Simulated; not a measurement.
# A convergence test on Selenium (P3_121, 3 atoms a cell): k mesh of the hybrid

Wanted: the cheapest k mesh of the hybrid that holds the HSE06 gap of Selenium (P3_121, 3 atoms a cell).

Program: the unnamed code. Level of theory: DFT, HSE06, plane waves, PAW; PAW set soft_1. Results are calculated unless marked as measured.

### Step 1. Set-up

It takes space group P3_121 (No. 152, trigonal). The conventional cell has a = 4.366 Å, b = 4.366 Å, c = 4.954 Å, α = 90.00°, β = 90.00°, γ = 120.00°. Nearest to Se lie 2 Se at 2.37 Å.

The cell and positions come from the Crystallography Open Database and are kept as given unless a step says otherwise.

### Step 2. k mesh of the hybrid: 3×3×2

File input.yaml:

```yaml
crystal:
  lattice:
    - [4.3662, 0.0, 0.0]
    - [-2.1831, 3.781240118, 0.0]
    - [0.0, 0.0, 4.9536]
  atoms:
    - { symbol: Se, position: [0.2254, 0.0, 0.3333333333] }
    - { symbol: Se, position: [0.0, 0.2254, 0.6666666667] }
    - { symbol: Se, position: [0.7746, 0.7746, 0.0] }
kpoints:
  mp_grid: { grid: [3, 3, 2] }
  band_path:
    path:
      - [0.0, 0.0, 0.0]
      - [0.5, 0.0, 0.0]
      - [0.33333333, 0.33333333, 0.0]
      - [0.0, 0.0, 0.5]
      - [0.5, 0.0, 0.5]
      - [0.33333333, 0.33333333, 0.5]
      - [0.349999997, 0.299999997, 0.5]
    npoints: 1
hamiltonian:
  xc: hse06
  pseudopotentials: { kind: paw, paw: { folder: soft_1 } }
scf:
  occupations: { method: fixed }
  n_extra_bands: 5
output:
  eigenvalues: true
  write_density: true
  write_potential: true
  elf: true
  volumetric_format: npy
```

Started as:

```bash
$ dft run input.yaml --threads 3 --pin off --max-ram 92160MiB --backend cuda --events-out ev --progress --plain --runs-dir out --devices 1 --max-vram 13GiB
```

Numbers of over 12 decimals in the logs are rounded to 6 here.

The log of the run:

```text
scf.n_extra_bands = 5 over 24 filled bands (N_el = 48.0): the run solves 29 bands
exact exchange: scf.exx.singularity resolves to wigner_seitz, which cuts the screened interaction at the faces of the exchange supercell's Wigner-Seitz cell, so that each pair interacts once, at the shortest of its separations (the periodic images that this leaves out come, for a point-like exchange hole, to about 0.003 eV on a filled level). The cut falls within the interaction's reach, and what an exchange supercel [...]
GPUs: using 1 of 1 available (devices: 1).
Engine: dft, x86_64-unknown-linux-gnu
Pseudopotentials: kind: paw
Pseudopotential: Se, paw, valence charge 16, recommended cutoff 420 eV (normal), soft_1/Se.paw
Functional definition: HSE06
  parameter a = 0.25
  parameter omega = 0.11/bohr
  exchange = pbe_x - a*pbe_x_sr(omega) + a*exact_x_sr(omega)
  correlation = pbe_c
davidson cushion auto → on  (no smearing: the cushion is to keep the highest requested band from converging to the state above it; pin scf.eigensolver.cushion to override)
device memory: the entry about to start is reckoned to put 1.2 GiB on a device that reports 37.2 GiB free (of which the cap on the GPU budget leaves the run 13.0 GiB)
GPU FFT provider: cuFFT
GPU libraries: cuBLAS 13.8.2, cuFFT 12.4.0, cuSOLVER 12.3.4
Crystal: 3 atoms, lattice volume = 81.782 Å³
Basis set: ecut = 420 eV, 1583 PW (Γ)
Bands: 29, of which v1, the nominal top of the filled ones, is band 24 counted from 1 (23 counted from 0)
Symmetry: 6 space group operations
Space group: P3121 (ITA 152), of the structure as read, at distance tolerance 4.3e-5 Å
k-points: 6 of 18 (time reversal used)
Non-local potential: Se, projectors of the file, l = 0: 2, l = 1: 2, l = 2: 3, l = 3: 1
PAW form: soft (Blöchl's): semilocal exchange-correlation on the pseudo side does not see the compensation charge
PAW frozen core: Se, regenerated for the run's functional, and the local potential with it (the file was generated under x = pbe(κ = 0.804, μ = 0.219515), c = pbe(β = 0.066725))
PAW one-centre angular grid: Se, 590 points (default); XC on 64 Gauss nodes
Initial density: superposition of atomic densities (chi_scale 0.1, normalization cell)
Initial wavefunctions: pseudopotential atomic-orbital guess
GPU buffer pool allocated for 32400 grid points (all kernels)
GPU transforms: local potential and band sums: pruned to the plane-wave sphere, on 30×30×36
Functional: x = pbe(κ = 0.804, μ = 0.219515), c = pbe(β = 0.066725), warm-up for x = pbe(κ = 0.804, μ = 0.219515) + 0.25 (exact − pbe) at short range (hse, ω = 0.207870 Å⁻¹), c = pbe(β = 0.066725); HSE06 as pw.x's `hse` composes it (authors' and Libxc's form: `xc: wpbeh`)
iter 1 solved again at ethr=9.25e-4 eV; its pass at ethr=1.00e-1 eV (dr2=4.44e-1 eV) is discarded
SCF iter   1: F=—  HF=-16407.203802 eV  |F-HF|=—  |Δ(HF+E_count)|=         —  Δρ=2.87e-2  dr2=4.20e-1  ethr=9.25e-4  ⟨swp⟩=6.3  Hψ=1020  notcnv=0
preconditioner: auto → none  [insulator: Δε(μ)=1.362 eV  Ē_g=10.433 eV  n_scr=20 (ndim 8)  ℏωp=17.4 eV  f_vac=0.063]
SCF iter   2: F=—  HF=-16407.130486 eV  |F-HF|=—  |Δ(HF+E_count)|=   7.33e-2  Δρ=1.27e-2  dr2=7.78e-2  ethr=8.74e-4  ⟨swp⟩=2.0  Hψ=384  notcnv=0
iter 3 solved again at ethr=3.35e-6 eV; its pass at ethr=1.62e-4 eV (dr2=1.61e-3 eV) is discarded
SCF iter   3: F=—  HF=-16407.125970 eV  |F-HF|=—  |Δ(HF+E_count)|=   4.52e-3  Δρ=1.60e-3  dr2=1.49e-3  ethr=3.35e-6  ⟨swp⟩=4.0  Hψ=923  notcnv=0
SCF iter   4: F=-16407.125779 eV  HF=-16407.125777 eV  |F-HF|=2.74e-6  |Δ(HF+E_count)|=   1.94e-4  Δρ=5.56e-4  dr2=1.36e-4  ethr=3.09e-6  ⟨swp⟩=3.0  Hψ=445  notcnv=0
SCF 1 stopped early in 4 iterations: F = -16407.125779 eV  dr2 = 1.36e-4
  greatest PAW one-centre occupation: 1.000 electrons in one spin orbital (limit 2), on the Se atom at site 2 (counted from 0), in its partial waves of l = 2
[...]
SCF iter   3: F=—  HF=-16411.335982 eV  |F-HF|=—  |Δ(HF+E_count)|=   6.50e-4  Δρ=4.96e-4  dr2=1.67e-3  ethr=2.84e-6  ⟨swp⟩=3.0  Hψ=449  notcnv=0
SCF iter   4: F=—  HF=-16411.350093 eV  |F-HF|=—  |Δ(HF+E_count)|=   1.41e-2  Δρ=7.63e-4  dr2=3.09e-4  ethr=1.45e-7  ⟨swp⟩=4.0  Hψ=730  notcnv=0
SCF iter   5: F=—  HF=-16411.349971 eV  |F-HF|=—  |Δ(HF+E_count)|=   1.22e-4  Δρ=6.25e-5  dr2=4.25e-5  ethr=1.45e-7  ⟨swp⟩=3.0  Hψ=558  notcnv=0
SCF iter   6: F=-16411.350249 eV  HF=-16411.350254 eV  |F-HF|=4.70e-6  |Δ(HF+E_count)|=   2.83e-4  Δρ=1.37e-4  dr2=1.14e-5  ethr=3.24e-9  ⟨swp⟩=4.0  Hψ=732  notcnv=0
SCF 2 stopped early in 6 iterations: F = -16411.350249 eV  dr2 = 1.14e-5
  greatest PAW one-centre occupation: 1.000 electrons in one spin orbital (limit 2), on the Se atom at site 0 (counted from 0), in its partial waves of l = 2
hybrid outer 1: dexx = +1.668e-2 eV, tail = 3.95e-4 eV
GPU FFT provider: cuFFT
GPU libraries: cuBLAS 13.8.2, cuFFT 12.4.0, cuSOLVER 12.3.4
GPU buffer pool allocated for 32400 grid points (all kernels)
GPU transforms: local potential and band sums: pruned to the plane-wave sphere, on 30×30×36
Exchange kernel: α = 0.2500, screened, ω = 0.2079 Å⁻¹, Wigner–Seitz truncation, v(0) = 959.2778 eV·Å³, q-mesh 3×3×2, nearest image of the exchange supercell L = 9.91 Å, pair-density grid 18×18×24, without the augmentation charges, whose exchange is taken in its separable form by FFT convolution over the k-point mesh (sized by the pseudopotential files, 27×27×36 at the most), smooth part of the exact exchange by density-matrix convolution in up to 779.4 MiB of GPU memory as planned if the GPU has room (build and FFT work areas not counted)
Frozen-core exchange: fock
SCF iter   1: F=—  HF=-16411.350701 eV  |F-HF|=—  |Δ(HF+E_count)|=         —  Δρ=7.13e-5  dr2=2.16e-6  ethr=4.11e-6  ⟨swp⟩=2.0  Hψ=384  notcnv=0
preconditioner: auto → none  [insulator: Δε(μ)=2.088 eV  Ē_g=11.840 eV  n_scr=20 (ndim 8)  ℏωp=17.4 eV  f_vac=0.101]
SCF iter   2: F=—  HF=-16411.350703 eV  |F-HF|=—  |Δ(HF+E_count)|=   2.48e-6  Δρ=2.78e-5  dr2=4.09e-7  ethr=4.14e-9  ⟨swp⟩=4.0  Hψ=713  notcnv=0
SCF iter   3: F=—  HF=-16411.350703 eV  |F-HF|=—  |Δ(HF+E_count)|=   4.39e-8  Δρ=1.26e-5  dr2=2.28e-7  ethr=4.98e-10  ⟨swp⟩=4.0  Hψ=581  notcnv=0
SCF iter   4: F=—  HF=-16411.350704 eV  |F-HF|=—  |Δ(HF+E_count)|=   7.89e-7  Δρ=6.54e-6  dr2=1.57e-8  ethr=1.52e-10  ⟨swp⟩=4.2  Hψ=558  notcnv=0
SCF iter   5: F=-16411.350704 eV  HF=-16411.350704 eV  |F-HF|=5.45e-8  |Δ(HF+E_count)|=   3.11e-8  Δρ=4.10e-6  dr2=7.30e-9  ethr=2.95e-11  ⟨swp⟩=3.7  Hψ=489  notcnv=0
SCF 3 converged in 5 iterations: F = -16411.350704 eV  dr2 = 7.30e-9
hybrid outer 2: dexx = +1.279e-6 eV, tail = 2.62e-7 eV, Δε = 4.55e-3 eV (about 3.60e-4 eV left of the loop's levels)
device memory: the entry about to start is reckoned to put 0.5 GiB on a device that reports 45.8 GiB free (of which the cap on the GPU budget leaves the run 13.0 GiB)
NSCF: frozen V_eff on 7 k-points
hybrid SCF converged: 2 outer / 11 inner (+4 warm-up), last move |dexx| = 1.28e-6 eV, tail = 2.62e-7 eV
Stability not checked: this state was not tested for a lower state beside it, because the functional holds exact exchange (a hybrid, or Hartree-Fock), whose exchange loop this test does not read (fock_operator; see scf.lower_state_search)
Free energy (F): -16411.350704 eV
Frozen-core exchange: fock
Harris-Foulkes:  -16411.350704 eV  (|F-HF|=5.45e-8)
Internal energy: -16411.350704 eV  (E = F + TS)
E sigma→0 (E₀):  -16411.350704 eV
Fermi energy:    5.780304 eV
--- Per-component energies (eV) ---
  E_band       = -1393.263371
  E_kinetic    = 327.274179
  E_local      = -8415.053083  (includes V_loc(G=0)·N_el)
  E_nonlocal   = -1064.822795
  E_hartree    = 4368.739256
  E_xc         = -205.424099
  E_vxc        = -216.288296  (∫ρ·V_xc dr)
  E_exx        = -204.202247  (= α·E_x^exact, valence–valence)
  E_paw        = -6233.073229  (= ΣΔE_a)
  E_vpaw       = -353.442044  (= ΣTr[D̂ρ^β])
  E_aug_tail   = -0.001119  (compensation charges beyond the density's cutoff)
  E_ewald      = -4981.574654
  E_core_change = -3.212914  (= ΣΔE_core)
  E_smearing   = -0.000000  (= −TS)
  E_closure    = -0.000000  (closes the sum)
  Σ components = -16411.350704   (vs F -16411.350704, Δ=0.00e0)
--- Band table (eV; the first three rows and the last of 6) ---
  k-point 0: bands = [... 20 lower, 1.9995, 3.6737, 3.6737, 5.4430, 8.7803, 8.7803, 9.0613, 13.0974, ... 1 higher]
  k-point 1: bands = [... 20 lower, 2.3973, 4.2512, 4.2512, 4.6573, 8.0092, 8.0092, 8.0819, 13.1901, ... 1 higher]
  k-point 2: bands = [... 20 lower, 2.1075, 3.4944, 4.1328, 4.9378, 8.7683, 9.0421, 10.2758, 12.4634, ... 1 higher]
  k-point 5: bands = [... 20 lower, 0.6052, 4.8578, 5.7803, 5.7803, 7.8682, 9.6528, 9.6528, 13.5571, ... 1 higher]
```

Wall time 16 s (1 × NVIDIA H100 80GB HBM3 (shared by 6 runs) with 3 threads of AMD EPYC 7R13 (Zen 3), shared host); peak memory 1.1 GiB; 17 s of CPU time.

In the SCF lines HF is the Harris–Foulkes energy and dr2 the Hartree energy of the density residual, in eV; the loop may stop once dr2 is under the threshold and the program's other checks hold. Hψ counts applications of the Hamiltonian.

Numbers from this step:

```
gap                     : 1.801 eV
valence top at          : L
conduction bottom at    : H
least direct gap        : 2.033 eV
exact-exchange fraction : 0.25
```

The gap is indirect, with the least direct gap 0.23 eV higher.

### Step 3. k mesh of the hybrid: 6×6×2

input.yaml, as its differences from that of step 2:

```diff
@@ -10,3 +10,3 @@
 kpoints:
-  mp_grid: { grid: [3, 3, 2] }
+  mp_grid: { grid: [6, 6, 2] }
   band_path:
@@ -29,5 +29 @@
   eigenvalues: true
-  write_density: true
-  write_potential: true
-  elf: true
-  volumetric_format: npy
```

The log of the run:

```text
[...]
GPUs: using 1 of 1 available (devices: 1).
[...]
GPU FFT provider: cuFFT
GPU libraries: cuBLAS 13.8.2, cuFFT 12.4.0, cuSOLVER 12.3.4
Crystal: 3 atoms, lattice volume = 81.782 Å³
Basis set: ecut = 420 eV, 1583 PW (Γ)
Bands: 29, of which v1, the nominal top of the filled ones, is band 24 counted from 1 (23 counted from 0)
Symmetry: 6 space group operations
[...]
k-points: 14 of 72 (time reversal used)
[...]
Fermi energy:    6.066971 eV
[...]
--- Band table (eV; the first three rows and the last of 14) ---
  k-point 0: bands = [... 20 lower, 1.9942, 3.6741, 3.6741, 5.4463, 8.7757, 8.7757, 9.0526, 13.0959, ... 1 higher]
  k-point 1: bands = [... 20 lower, 2.3935, 4.2515, 4.2515, 4.6587, 8.0042, 8.0042, 8.0764, 13.1922, ... 1 higher]
  k-point 2: bands = [... 20 lower, 2.1909, 3.7487, 4.1611, 5.2467, 8.6566, 8.7637, 9.3343, 13.0001, ... 1 higher]
  k-point 13: bands = [... 20 lower, 0.6029, 4.8545, 5.7841, 5.7841, 7.8551, 9.6488, 9.6488, 13.5560, ... 1 higher]
[key lines of the parts left out:]
Free energy (F): -16411.373961 eV
```

Run time: 30 s. Hardware: 1 × NVIDIA H100 80GB HBM3 (shared by 6 runs) with 3 threads; peak memory 1.2 GiB.

Numbers from this step:

* gap: 1.788 eV
* valence top at: L
* conduction bottom at: H
* least direct gap: 2.017 eV

The gap is 1.788 eV, −0.013 eV from the run before at this level.

### Step 4. The series

Differences are against the last row; a negative gap means that bands overlap, and a run with a band path holds that path's time. Times are wall times on 1 × NVIDIA H100 80GB HBM3 (shared by 6 runs) with 3 threads of AMD EPYC 7R13 (Zen 3), shared host, good to a factor of about two.

| k mesh of the hybrid | gap (eV) | direct gap (eV) | gap error (eV) | energy error (meV/atom) | irreducible k | time |
| --- | --- | --- | --- | --- | --- | --- |
| 3×3×2 | 1.801 | 2.033 | +0.013 | +7.8 | 6 | 16 s |
| 6×6×2 | 1.788 | 2.017 | +0.000 | +0.0 | 14 | 30 s |

### Step 5. Results

```json
{
 "3×3×2": "1.801 eV",
 "6×6×2": "1.788 eV"
}
```

In words: The gap holds to 0.02 eV from 3×3×2 on, the cheapest setting tried. At 3×3×2 the gap is off by +0.013 eV and the energy by +8 meV/atom. The gap is read over the mesh and added points near the edges, so meshes differ mainly through the density and, for a hybrid, the exchange operator.

[Paths, hosts, dates, memory and timing lines, banners, echoed tables and standing remarks are left out of the program output.]

[Logs are printed without paths, hosts, clocks, repeated set-up lines and the standing remarks that a program may print on its own settings, such as how far it seeks lower states.]

[Runs of the session that timed out or met a known fault of the program may be left out.]

[Cells called generated may have been cut or substituted from an entry of the Crystallography Open Database or the Materials Project.]

[Hosts, paths, dates, database ids (printed as entryN), source tags and the programs' standing remarks are cut or masked in the printed files.]
